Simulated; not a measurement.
# Charge state −1 of Cu_Si in SiO2 (P3_121), part 2 of 2

Wanted: the geometry of Cu_Si at charge −1 in SiO2 (P3_121), and the states that it brings. We take a cell of 72 host atoms with 1 Si taken out and 1 Cu put in.

Plane-wave PAW DFT, r2SCAN; relaxation and single points of a defect supercell at fixed charge in a uniform background.

So far: Starting point; Geometry, r2SCAN.

## (3) Single point on the relaxed structure

Level of this step: plane-wave PAW DFT, r2SCAN; single point of a charged defect supercell on the structure relaxed with r2SCAN; PAW set soft_1.

Defect states can disperse in a cell of this size, so the energy is taken again at a 2×2×2 shifted mesh, on the relaxed structure. This run also reports how far each state near the gap is spread, and the spin density at the nuclei.

The sampling is now a 2×2×2 shifted mesh.

qm1_M2.point/input.yaml reads:

```yaml
crystal:
  checkpoint: "../qm1_M2.relax.run"
  host: checkpoint
total_charge: -1
basis:
  ecutwfc: 500
  xc_grid: 2
hamiltonian:
  xc: r2scan
  pseudopotentials: { kind: paw, paw: { folder: soft_1 } }
kpoints:
  mp_grid: { grid: [2, 2, 2], shift: [0.5, 0.5, 0.5] }
magnetization:
  spin_polarized: true
  initial_magnetization: 2
  spin_locking: { lock_magnetization: hard }
scf:
  occupations: { method: fermi_dirac, width: 0.01 }
  max_iter: 60
output:
  forces: true
  eigenvalues: true
  charged_corrections:
    epsilon: [2.49, 2.49, 2.52]
    static_epsilon: [4.64, 4.64, 4.86]
    defect_position: [0.265514, 0.265514, 0.5]
  eigenstates: { localisation: true }
  populations: true
  efg: {}
  band_densities: [{ bands: [v1, v1] }, { bands: [c1, c1] }]
  write_density: true
  write_potential: true
  volumetric_format: npy
checkpoint:
  read: "../qm1_M2.relax.run"
  write: "../qm1_M2.point.run"
  compress: false
  write_wavefunctions: false
  write_every: 100000
```

Launch:

```
> dft run input.yaml --threads 4 --pin off --max-ram 15073MiB --backend cpu --events-out ev --progress --plain --runs-dir out
```

Numbers of over 12 decimals in the logs are rounded to 6 here.

The program printed:

```text
[...]
crystal.checkpoint: the structure is that of <dir>, a `relax` run, at its step 7: its result, under r2scan at a charge of -1 e; 72 atoms read, 1 with a starting moment; crystal.structure_sha256 for this input is
[...]
Crystal: 72 atoms, lattice volume = 908.797 Å³
Basis set: ecut = 500 eV, 23025 PW (Γ), exchange–correlation on 144×144×160 points (8 copies of the dense FFT grid, shifted against one another)
Bands: 273, of which v1, the nominal top of the filled ones, is band 200 counted from 1 (199 counted from 0)
Symmetry: 1 space group operations
[...]
k-points: 4 of 8 (time reversal used)
[...]
Stability of the state it starts from, as read at its close in the collinear treatment: not read, because the mixer in use, unlike msr1, does not test its closes by its own steps (another_mixer); its run was given moments
Starting moments: Σ|m| = 2 μB on 1 of 72 sites; this step starts from the density that it was given
[...]
SCF iter   5: F=-48700.535849 eV  HF=-48700.535849 eV  |F-HF|=2.79e-8  |Δ(HF+E_count)|=   8.30e-8  Δρ=1.78e-6 (↑1.74e-6 ↓1.78e-6)  dr2=7.80e-8  dr2_τ=8.18e-10  dr2_m=5.03e-10  M=2.000 μB ∫|m|=2.140 μB  ethr=2.50e-11  ⟨swp⟩=12.2  Hψ=14232  notcnv=0
SCF 1 converged in 5 iterations: F = -48700.535849 eV  dr2 = 7.80e-8
[...]
this state was not tested for a lower state beside it, because the mixer in use, unlike msr1, does not test its closes by its own steps (another_mixer; see scf.mixing.algorithm and scf.lower_state_search)
SCF converged after 5 iterations
Magnetization: 2.0000 μB (201.0000 up, 199.0000 down)
Absolute magnetization: 2.1397 μB (∫|ρ↑−ρ↓|, with the PAW one-centre terms)
[...]
Per-site moments (μB) at R_I (Å): [(-9.724815336902794e-8, 0.666191), (0.00154292, 0.658544), (-1.2447195468110906e-5, 0.664428), [... 69 left out ...]
Free energy (F): -48700.535849 eV
[...]
Internal energy: -48700.535849 eV  (E = F + TS)
E sigma→0 (E₀):  -48700.535849 eV
Fermi energy:    3.913074 (↑ 6.069441, ↓ 3.913074) eV
[...]
--- Forces (eV/Å), atoms counted from 1 ---
  atom   1  Si    -0.00244661    -0.00405412     0.00124053
  atom   2  Si    -0.00757094    -0.00660418    -0.00016903
  [... 1 atom left out ...]
  atom   4  O      0.00727307     0.00034841     0.01317703
  [... 4 atoms left out ...]
  atom   9  O     -0.00019054    -0.00579851     0.00050359
  atom  10  Cu     0.00134409     0.00467664    -0.00055095
  [... 1 atom left out ...]
  atom  12  Si    -0.00349606    -0.00836945    -0.00111611
  [... 1 atom left out ...]
  atom  14  O     -0.00730271    -0.00356110    -0.00000725
  [... 1 atom left out ...]
  atom  16  O     -0.00276898     0.00781296    -0.01280195
  [... 13 atoms left out ...]
  atom  30  Si     0.00598052    -0.00539743    -0.00760773
  [... 1 atom left out ...]
  atom  32  O     -0.00454525     0.00089708     0.00008773
  [... 5 atoms left out ...]
  atom  38  Si    -0.00486788     0.00378911     0.00595915
  [... 34 atoms left out ...]
  max |Σ_I F_I| component: 2.14e-3 eV/Å
--- PAW observables at the nuclei: V_zz in 10²¹ V/m², potentials from the cell's mean, atoms counted from 1 ---
  [... 2 lines on atoms farther from the defect left out ...]
  atom   2  Si V_zz =    -2.757407   η = 0.2393   by run symmetry: allowed
            electrostatic potential = -1354.608524 V   contact ρ = 12845.873700 e/Å³   contact ρ_s (e/Å³): all electrons +0.010217, valence +0.010814
  [... 2 lines on atoms farther from the defect left out ...]
  atom   4  O  V_zz =    +9.069056   η = 0.5651   by run symmetry: allowed
[...]
atom   9  O  V_zz =    +5.657880   η = 0.7794   by run symmetry: allowed
[...]
atom  10  Cu V_zz =   +10.414114   η = 0.5345   by run symmetry: allowed
[...]
atom  12  Si V_zz =    -2.756417   η = 0.2395   by run symmetry: allowed
[...]
atom  14  O  V_zz =    +5.643504   η = 0.7795   by run symmetry: allowed
[...]
atom  16  O  V_zz =    +9.071146   η = 0.5663   by run symmetry: allowed
[...]
atom  30  Si V_zz =    -2.598212   η = 0.5646   by run symmetry: allowed
[...]
atom  32  O  V_zz =    +9.136733   η = 0.1462   by run symmetry: allowed
[...]
atom  38  Si V_zz =    -2.603780   η = 0.5674   by run symmetry: allowed
[...]
F Makov-Payne    = n/a  (the rows are of the electrons' constant alone; dft place-levels tells what screens the charge)
[...]
--- Band table (eV; the first three rows and the last of 8) ---
[...]
[... further k-points left out ...]
--- Löwdin populations: 72 sites ---
  site symbol       q [e]    m [muB]
     0     Si      2.2039    -0.0001
     1     Si      2.2481    -0.0029
  [... 1 atom left out ...]
     3      O      6.8334     0.2861
  [... 4 atoms left out ...]
     8      O      6.8880     0.2113
     9     Cu     17.3839     0.9340
  [... 1 atom left out ...]
    11     Si      2.2481    -0.0029
  [... 1 atom left out ...]
    13      O      6.8880     0.2115
  [... 1 atom left out ...]
    15      O      6.8333     0.2863
  [... 13 atoms left out ...]
    29     Si      2.2421    -0.0010
  [... 1 atom left out ...]
    31      O      6.7935    -0.0001
  [... 5 atoms left out ...]
    37     Si      2.2422    -0.0010
  [... 34 atoms left out ...]
  spilling = 0.013212 (of n_electrons = 400.000000)
--- Band densities, each state counted as filled ---
  window                                       electrons  max residual (eV)  cut levels
  bands: [v1, v1]                    1.000000 + 1.000000             4.0e-4           0
  bands: [c1, c1]                    1.000000 + 1.000000             3.0e-4           0
```

Wall time 3.4 min (4 threads of Arm Neoverse V2, shared host); peak memory 6.3 GiB; 13 min of CPU time.

In the SCF lines HF is the Harris–Foulkes energy and dr2 the Hartree energy of the density residual, in eV; the loop may stop once dr2 is under the threshold and the program's other checks hold. Hψ counts applications of the Hamiltonian.

Under r2SCAN at a 2×2×2 shifted mesh the largest force component on this structure is 0.01 eV/Å.

States next to the filling edge at the first k-point, on the run's own zero (eigenstates.tsv). The participation number counts the atoms that a state is spread over, of 72; bands count from 0.

| spin | band | energy (eV) | occupation | participation | largest share on | share |
| --- | --- | --- | --- | --- | --- | --- |
| down | 193 | 2.214 | 1.00 | 8.5 | O4 | 0.22 |
| down | 194 | 2.522 | 1.00 | 5.1 | O14 | 0.30 |
| down | 195 | 2.662 | 1.00 | 4.8 | O16 | 0.31 |
| down | 196 | 2.752 | 1.00 | 6.8 | Cu10 | 0.24 |
| down | 197 | 3.103 | 1.00 | 6.5 | Cu10 | 0.25 |
| down | 198 | 3.356 | 1.00 | 4.6 | Cu10 | 0.38 |
| down | 199 | 4.469 | 0.00 | 3.0 | Cu10 | 0.54 |
| down | 200 | 4.771 | 0.00 | 3.1 | Cu10 | 0.53 |
| down | 201 | 9.484 | 0.00 | 65.5 | O61 | 0.02 |
| down | 202 | 10.214 | 0.00 | 62.0 | O18 | 0.03 |
| down | 203 | 10.224 | 0.00 | 62.9 | O25 | 0.03 |
| up | 195 | 2.375 | 1.00 | 5.5 | O16 | 0.29 |
| up | 196 | 2.408 | 1.00 | 8.4 | O14 | 0.18 |
| up | 197 | 2.707 | 1.00 | 7.4 | O14 | 0.19 |
| up | 198 | 2.727 | 1.00 | 5.3 | O16 | 0.28 |
| up | 199 | 2.962 | 1.00 | 4.9 | Cu10 | 0.27 |
| up | 200 | 3.092 | 1.00 | 6.4 | Cu10 | 0.25 |
| up | 201 | 9.468 | 0.00 | 66.2 | O61 | 0.02 |
| up | 202 | 10.192 | 0.00 | 55.5 | O13 | 0.03 |
| up | 203 | 10.215 | 0.00 | 56.7 | O25 | 0.03 |
| up | 204 | 10.385 | 0.00 | 64.2 | O67 | 0.03 |
| up | 205 | 10.916 | 0.00 | 63.9 | O14 | 0.03 |

Under r2SCAN at the first k-point of a 2×2×2 shifted mesh, the highest filled state is spin down, spread over 5 of 72 atoms, and the lowest empty one, 1.11 eV above it, is spin down, spread over 3 of 72 atoms.

Valence electrons by atom (Löwdin), nearest atoms first, with the excess over far atoms of the same element, which can also hold differences between inequivalent host sites (the log counts sites from 0):

| atom | distance from the centre (Å) | electrons | excess |
| --- | --- | --- | --- |
| Cu10 | 0.19 | 17.384 | - |
| O4 | 1.73 | 6.833 | 0.037 |
| O16 | 1.73 | 6.833 | 0.037 |
| O9 | 1.92 | 6.888 | 0.092 |
| O14 | 1.92 | 6.888 | 0.092 |
| Si12 | 2.98 | 2.248 | 0.042 |
| Si2 | 2.98 | 2.248 | 0.042 |
| Si38 | 3.20 | 2.242 | 0.036 |

The largest moments in the atoms' spheres: Cu10 1.03, O16 0.19, O4 0.19, O14 0.15, O9 0.14, O33 0.01 μB.

Contact couplings A = (2/3) μ0 ge μB gN μN ρs / (2S h), for each element's most abundant magnetic isotope:

| atom | isotope | distance from the centre (Å) | contact spin density (e/Å³) | A (MHz) |
| --- | --- | --- | --- | --- |
| Cu10 | 63Cu | 0.19 | -1.84 | -161.8 |
| O4 | 17O | 1.73 | 0.729 | -32.7 |
| O16 | 17O | 1.73 | 0.728 | -32.7 |
| O9 | 17O | 1.92 | 0.323 | -14.5 |
| O14 | 17O | 1.92 | 0.321 | -14.4 |
| Si30 | 29Si | 3.21 | -0.0529 | 3.5 |
| Si38 | 29Si | 3.20 | -0.0522 | 3.4 |
| O33 | 17O | 4.20 | 0.0699 | -3.1 |
| O44 | 17O | 4.19 | 0.0695 | -3.1 |
| O32 | 17O | 3.33 | -0.0230 | 1.0 |

Spin density in the ac plane at fractional y = 0.266, through the centre, with atoms of Si and O and Cu within 0.45 Å of it.

Values in e/Å³, 13 rows by 16 columns, each cell a mean:
```
0.0 0.0 0.0 0.0 0.0 0.0 0.0 0.0 0.0 0.0 0.0 0.0 0.0 0.0 0.0 0.0
0.0 0.0 0.0 0.0 0.0 0.0 0.0 0.0 0.0 0.0 0.0 0.0 0.0 0.0 0.0 0.0
0.0 0.0 0.0 0.0 0.0 0.0 0.0 0.0 0.0 0.0 0.0 0.0 0.0 0.0 0.0 0.0
0.0 0.0 0.0 0.0 0.0 0.0 0.0 0.0 0.0 0.0 0.0 0.0 0.0 0.0 0.0 0.0
0.0 0.0 0.0 0.0 0.0 0.0 0.0 0.0 0.0 0.0 0.0 0.0 0.0 0.0 0.0 0.0
0.0 0.0 0.0 0.0 0.2 0.0 0.0 0.0 0.0 0.0 0.0 0.0 0.0 0.0 0.0 0.0
0.0 0.0 0.0 0.2 1.7 0.4 0.0 0.1 0.0 0.0 0.0 0.0 0.0 0.0 0.0 0.0
0.0 0.0 0.0 0.0 0.0 0.0 0.1 0.1 0.0 0.0 0.0 0.0 0.0 0.0 0.0 0.0
0.0 0.0 0.0 0.0 0.0 0.0 0.0 0.0 0.0 0.0 0.0 0.0 0.0 0.0 0.0 0.0
0.0 0.0 0.0 0.0 0.0 0.0 0.0 0.0 0.0 0.0 0.0 0.0 0.0 0.0 0.0 0.0
0.0 0.0 0.0 0.0 0.0 0.0 0.0 0.0 0.0 0.0 0.0 0.0 0.0 0.0 0.0 0.0
0.0 0.0 0.0 0.0 0.0 0.0 0.0 0.0 0.0 0.0 0.0 0.0 0.0 0.0 0.0 0.0
0.0 0.0 0.0 0.0 0.0 0.0 0.0 0.0 0.0 0.0 0.0 0.0 0.0 0.0 0.0 0.0
```
Columns run along a (9.8 Å), rows up along c (10.8 Å). Atoms in or near the plane, at fractional coordinates: Si at (0.27, 0.00), Si at (0.01, 0.33), O at (0.46, 0.45), Cu at (0.29, 0.50), Si at (0.00, 0.83), O at (0.14, 0.89), O at (0.43, 0.94), Si at (0.76, 0.00), Si at (0.51, 0.33), O at (0.94, 0.45), Si at (0.78, 0.49), Si at (0.50, 0.83), O at (0.93, 0.94).

Valence density in the ac plane at fractional y = 0.266, through the centre, with atoms of Si and O and Cu within 0.45 Å of it. It is the smooth field of the valence electrons, not physical close to the nuclei.

Ten steps, logarithmic in the rise over the least value, from '0' (0 e/Å³) to '9' (30 e/Å³), each cell a mean:
```
1001222112455310012211124553
2113443112466421123321124664
1124543111344311234421113443
0123331000112111123210001121
1111110000001111111000000011
2210000000000122210000000011
2110000000000122210000000001
1100000000000011100000000000
0000001110000000000000000000
0000001111000000000011100000
0000013553101000000011111000
1000026996223321000110012332
2100025885346642001111023565
3111222332246642112332123565
2112343110123331123442112343
1112333100001111123331000111
1111221000000111111110000001
2211000000000122210000000001
2210000000000122210000000001
1110000000000011100000000001
0000000000000000000000000000
0000001111000000000011100000
0000001111000000000111110000
0000011001222100000110012221
```
Columns run along a (9.8 Å), rows up along c (10.8 Å). Atoms in or near the plane, at fractional coordinates: Si at (0.27, 0.00), Si at (0.01, 0.33), O at (0.46, 0.45), Cu at (0.29, 0.50), Si at (0.00, 0.83), O at (0.14, 0.89), O at (0.43, 0.94), Si at (0.76, 0.00), Si at (0.51, 0.33), O at (0.94, 0.45), Si at (0.78, 0.49), Si at (0.50, 0.83), O at (0.93, 0.94).

Electrostatic potential energy in the ac plane at fractional y = 0.266, through the centre, with atoms of Si and O and Cu within 0.45 Å of it. With pseudopotentials it is smooth inside the atoms' cores, unlike the true potential.

Values in eV, 13 rows by 16 columns, each cell a mean:
```
  4   5  -5 -19 -22 -17 -28 -17   4   6  -2 -18 -22 -18 -30 -19
-23 -14 -19  -7   5   5  -9 -21 -24 -12 -12  -2   5   5  -8 -22
-24 -15   5   9  10   9   4 -18 -26 -13   5   9   9   8   3 -20
  1   5   9  10  10  10   8   5   0   4   8   9  10   9   8   4
 10  10  10   9   9   9  10  10  10   9   9   8   8   8   9  10
 10  10   8  -3 -17  -6   7  10  10  10   7  -3 -15  -7   6  10
  7   9   6 -20 -33 -25  -8 -19   2   9   4 -20 -18 -25 -16 -13
-10  -1   1  -5  -7   0  -6 -25 -15  -2  -2 -12 -12  -5 -18 -25
-27 -23  -4   0   9   9   6 -14 -27 -25  -4  -3   8   8   5 -17
-14  -5   7  10  10  10   8   0 -13  -5   6   9  10   9   7  -2
  7   8   9   9  10  10  10   9   7   8   9   9   9  10   9   9
 10   9   8   4   0   4   8  10  10   9   7   3   0   4   8  10
 10   8   2 -21 -21 -18   3   9  10   8   2 -21 -21 -17   2   8
```
Columns run along a (9.8 Å; values clipped at the 3rd and 97th percentile), rows up along c (10.8 Å). Atoms in or near the plane, at fractional coordinates: Si at (0.27, 0.00), Si at (0.01, 0.33), O at (0.46, 0.45), Cu at (0.29, 0.50), Si at (0.00, 0.83), O at (0.14, 0.89), O at (0.43, 0.94), Si at (0.76, 0.00), Si at (0.51, 0.33), O at (0.94, 0.45), Si at (0.78, 0.49), Si at (0.50, 0.83), O at (0.93, 0.94).

From the caveats of place-levels on the r2SCAN run of this state at a 2×2×2 shifted mesh, each cut to its opening words:

- charge −1 (2 μB): its alignment with the host at atomic sites is doubtful: the mean over the far sites moves by -0.0588 eV from their farther parts to their nearer, more than [...]
- charge −1 (2 μB): flagged: stability check not made

## (4) Summary of results

```json
{
 "charge": "−1",
 "total moment": "2.00 μB, locked in the input",
 "energy gained in the first finished relaxation of this state as set up": "6.67 eV, from the randomly displaced start",
 "largest displacement from the ideal sites": "0.41 Å",
 "neighbours of Cu10": "O 1.82, O 1.82, O 1.84, O 1.84, Si 3.08, Si 3.08 Å",
 "correction by place-levels, image charge and alignment (r2SCAN)": "0.34 eV",
 "move of Cu10 off its site": "0.20 Å",
 "highest filled state at the first k-point": "spin down, spread over 5 of 72 atoms",
 "lowest empty state at the first k-point": "1.11 eV above it, spin down, spread over 3 of 72 atoms",
 "largest moment in an atom's sphere": "1.03 μB on Cu10",
 "largest contact hyperfine coupling": "-162 MHz (63Cu, Cu10)"
}
```

At charge −1 the cell relaxes by 6.67 eV from its start (a figure that depends in part on that start) in its first finished relaxation; after the last one (r2SCAN) atoms stand up to 0.41 Å from the ideal sites; at the first k-point the highest filled state is spread over 5 of 72 atoms and the lowest empty one lies 1.11 eV above it. place-levels (r2SCAN) holds charge −1 at 2 μB (lowest) and 0 μB (0.44 eV over the lowest), and puts (0/−1) at 1.62 eV and (−1/−2) at 3.96 eV above the valence top, with a gap of 6.60 eV. The energy fell by 6.672 eV from the randomly displaced start; against the sites as typed, O9 ends farthest off, by 0.41 Å, once the mean shift is taken out. Against a neutral run at the same places, place-levels reads the difference in charge as narrow (1.74 Å where it is widest against the cell, wide from 1.88 Å); the carrier so read can be that of either run. Keep in mind: r2SCAN makes the gap too small and tends to spread out bound carriers.

[Logs are printed without paths, hosts, clocks, repeated set-up lines and the standing remarks that a program may print on its own settings, such as how far it seeks lower states.]

[Hosts, paths, dates, database ids (printed as entryN), source tags and the programs' standing remarks are cut or masked in the printed files.]

[A defect's name tells the site on which it was built; relaxed atoms can leave that site.]

[For some hosts the program warned that the k-mesh of the response run may be too coarse for force constants and the static dielectric constant; such warnings are not shown here.]
